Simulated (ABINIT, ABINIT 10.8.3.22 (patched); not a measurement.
# How slowly RPA converges: CsCaH3 (Pm-3m)

How does the RPA correlation energy of CsCaH3 (Pm-3m) approach its basis limit?

Program: ABINIT 10.8.3.22 (patched build). Level of theory: LDA and many-body steps on it, plane waves. Results are calculated unless marked as measured.

Most raw output is cut from this account.

**1. Starting point**

It takes space group Pm-3m (No. 221, cubic). Conventional cell: a = 4.621 Å, b = 4.621 Å, c = 4.621 Å, α = 90.00°, β = 90.00°, γ = 90.00°. Cs has 12 H at 3.27 Å nearest. Nearest to Ca lie 6 H at 2.31 Å. Nearest to H lie 2 Ca at 2.31 Å and 8 H at 3.27 Å and 4 Cs at 3.27 Å. Farther neighbours are not listed.

The cell and positions are those that the Materials Project relaxed with its own functionals (PBE, PBE+U or r2SCAN), kept fixed. Spin-orbit coupling is left out unless a step names it.

**2. Empty states on the mesh, 2×2×2 mesh, 335 bands**

This step: ABINIT 10.8.3.22 (patched build); DFT, LDA, plane waves, norm-conserving pseudopotentials.

The sums over transitions need many empty states on a uniform mesh; this step solves for them.

run.abi reads:

```
acell 3*1.0 Angstrom
rprim 
  4.621186000000 0.000000000000 0.000000000000
  0.000000000000 4.621186000000 0.000000000000
  0.000000000000 0.000000000000 4.621186000000
ntypat 3
znucl 55 20 1
natom 5
typat 1 2 3 3 3
xred 
  0.000000000000 0.000000000000 0.000000000000
  0.500000000000 0.500000000000 0.500000000000
  0.500000000000 0.000000000000 0.500000000000
  0.000000000000 0.500000000000 0.500000000000
  0.500000000000 0.500000000000 0.000000000000
pp_dirpath "pseudos"
pseudos "Cs.upf, Ca.upf, H.upf"
ecut 31
ngkpt 2 2 2
nshiftk 1
shiftk 0 0 0
kptopt 1
chksymbreak 0
iscf -2
irdden 1
istwfk *1
nband 335
nbdbuf 30
tolwfr 1e-09
nstep 60
prtvol 0
indata_prefix "in"
outdata_prefix "out"
tmpdata_prefix "tmp"
```

The run is started by

```sh
> abinit run.abi > log
```

It took 5.3 min on 1 MPI rank of Arm Neoverse V2, shared host; peak memory 0.22 GiB.

Numbers from this step:

```yaml
gap: 2.810 eV
k_of_the_valence_top: 0.5, 0.5, 0
k_of_the_conduction_bottom: 0.5, 0.5, 0
least_direct_gap: 2.810 eV
k_points_computed: 4
lowest_point_of_the_top_converged_band_above_the_valence_top: 110.6211 eV
```

On this mesh the gap is 2.810 eV.

The density comes from a self-consistent run that is not shown.

**3. RPA energy: 2×2×2 mesh, 59 bands, screening to 43.5 eV**

The RPA dielectric matrix is built and inverted for each q.

This step: RPA screening on LDA, plane waves, norm-conserving pseudopotentials.

run.abi, as its differences from that of step 2:

```diff
@@ -23,10 +23,15 @@
 chksymbreak 0
-iscf -2
-irdden 1
 istwfk *1
-nband 335
-nbdbuf 30
-tolwfr 1e-09
-nstep 60
-prtvol 0
+occopt 1
+irdwfk 1
+optdriver 3
+nband 59
+ecuteps 1.6
+inclvkb 2
+awtr 1
+symchi 1
+gwcalctyp 1
+nfreqre 0
+nfreqim 8
+gwrpacorr 1
 indata_prefix "in"
```

The run is started by

```sh
> abinit run.abi > log
```

Run time: 9.6 s. Hardware: 1 MPI rank; peak memory 0.21 GiB.

Numbers from this step:

```
ε∞ with local fields, on this mesh, along the program's q direction : 4.351
the same without local fields                                       : 4.889
plasma frequency                                                    : 17.53 eV
plane waves in the screening matrix                                 : 81
RPA correlation energy                                              : -11.77 eV
```

Local fields lower ε∞ by 11 %. On a Γ-centred mesh this coarse the value itself is usually too large, while a short band sum pulls it down.

**4. RPA energy: 2×2×2 mesh, 115 bands, screening to 70.7 eV**

run.abi, as its differences from that of step 3:

```diff
@@ -27,4 +27,4 @@
 optdriver 3
-nband 59
-ecuteps 1.6
+nband 115
+ecuteps 2.6
 inclvkb 2
```

The run is started by

```sh
> abinit run.abi > log
```

Elapsed: 22 s, on 1 MPI rank; peak memory 0.35 GiB.

This step gave:

| Quantity | Value |
| --- | --- |
| ε∞ with local fields, on this mesh, along the program's q direction | 4.346 |
| the same without local fields | 4.895 |
| plasma frequency | 17.53 eV |
| plane waves in the screening matrix | 147 |
| RPA correlation energy | -17.05 eV |

**5. RPA energy: 2×2×2 mesh, 202 bands, screening to 108.8 eV**

run.abi, as its differences from that of step 4:

```diff
@@ -27,4 +27,4 @@
 optdriver 3
-nband 115
-ecuteps 2.6
+nband 202
+ecuteps 4
 inclvkb 2
```

The run is started by

```sh
> abinit run.abi > log
```

The job ended after 50 s (1 MPI rank; peak memory 0.52 GiB).

Numbers from this step:

| Quantity | Value |
| --- | --- |
| ε∞ with local fields, on this mesh, along the program's q direction | 4.345 |
| the same without local fields | 4.896 |
| plasma frequency | 17.53 eV |
| plane waves in the screening matrix | 251 |
| RPA correlation energy | -21.52 eV |

**6. RPA energy: 2×2×2 mesh, 305 bands, screening to 144.2 eV**

run.abi, as its differences from that of step 5:

```diff
@@ -27,4 +27,4 @@
 optdriver 3
-nband 202
-ecuteps 4
+nband 305
+ecuteps 5.3
 inclvkb 2
```

The run is started by

```sh
> abinit run.abi > log
```

It took 1.9 min on 1 MPI rank; peak memory 0.84 GiB.

Numbers from this step:

```
ε∞ with local fields, on this mesh, along the program's q direction : 4.343
the same without local fields                                       : 4.896
plasma frequency                                                    : 17.53 eV
plane waves in the screening matrix                                 : 389
RPA correlation energy                                              : -24.47 eV
```

**7. RPA energy: 2×2×2 mesh, 115 bands, screening to 136.1 eV, 14 frequencies**

run.abi, as its differences from that of step 6:

```diff
@@ -27,4 +27,4 @@
 optdriver 3
-nband 305
-ecuteps 5.3
+nband 115
+ecuteps 5
 inclvkb 2
@@ -34,3 +34,3 @@
 nfreqre 0
-nfreqim 8
+nfreqim 14
 gwrpacorr 1
```

The run is started by

```sh
> abinit run.abi > log
```

Run time: 57 s. Hardware: 1 MPI rank; peak memory 0.42 GiB.

Numbers from this step:

- ε∞ with local fields, on this mesh, along the program's q direction: 4.340
- the same without local fields: 4.895
- plasma frequency: 17.53 eV
- plane waves in the screening matrix: 365
- RPA correlation energy: -20.35 eV

**8. The rungs together**

Times are wall times on 1 MPI rank of Arm Neoverse V2, shared host, good to a factor of about two.

| bands | cutoff (eV) | plane waves | frequencies | E_c (eV/atom) | time |
| --- | --- | --- | --- | --- | --- |
| 59 | 43.5 | 81 | 8 | -2.354 | 9.6 s |
| 115 | 70.7 | 147 | 8 | -3.410 | 22 s |
| 202 | 108.8 | 251 | 8 | -4.304 | 50 s |
| 305 | 144.2 | 389 | 8 | -4.894 | 1.9 min |
| 115 | 136.1 | 365 | 14 | -4.070 | 57 s |

**9. Results**

```json
{"2×2×2 mesh, 59 bands, screening to 43.5 eV": "-2.354 eV/atom", "2×2×2 mesh, 115 bands, screening to 70.7 eV": "-3.410 eV/atom", "2×2×2 mesh, 202 bands, screening to 108.8 eV": "-4.304 eV/atom", "2×2×2 mesh, 305 bands, screening to 144.2 eV": "-4.894 eV/atom", "limit by the two highest rungs": "-6.02 eV/atom"}
```

In words: Rows off the diagonal of bands and cutoff are checks and stay out of the ladder. The energy is still falling: −0.590 eV/atom over the last rung. A line in cutoff^(−3/2) puts the limit near -6.02 eV/atom, 23 % beyond the top rung; the pair below gives -5.29, so the estimate is rough. The value holds the valence electrons of these pseudopotentials alone, on one mesh; differences between structures converge far faster than the total.

[Paths, hosts, dates, memory and timing lines, banners, echoed tables and standing remarks are left out of the program output.]

[Logs are printed without paths, hosts, clocks, repeated set-up lines and the standing remarks that a program may print on its own settings, such as how far it seeks lower states.]

[Runs of the session that timed out or met a known fault of the program may be left out.]

[Hosts, paths, dates, database ids (printed as entryN), source tags and the programs' standing remarks are cut or masked in the printed files.]

[G0W0 gaps are taken among the corrected bands and points alone; a level outside them can change the order at an edge.]

[Where the unnamed code stands beside ABINIT at settings called matched, ABINIT's density can come from a denser mesh and the files from another edition; pairs whose starting gaps differed by over 0.03 eV were left out, so agreement reads better than it is.]
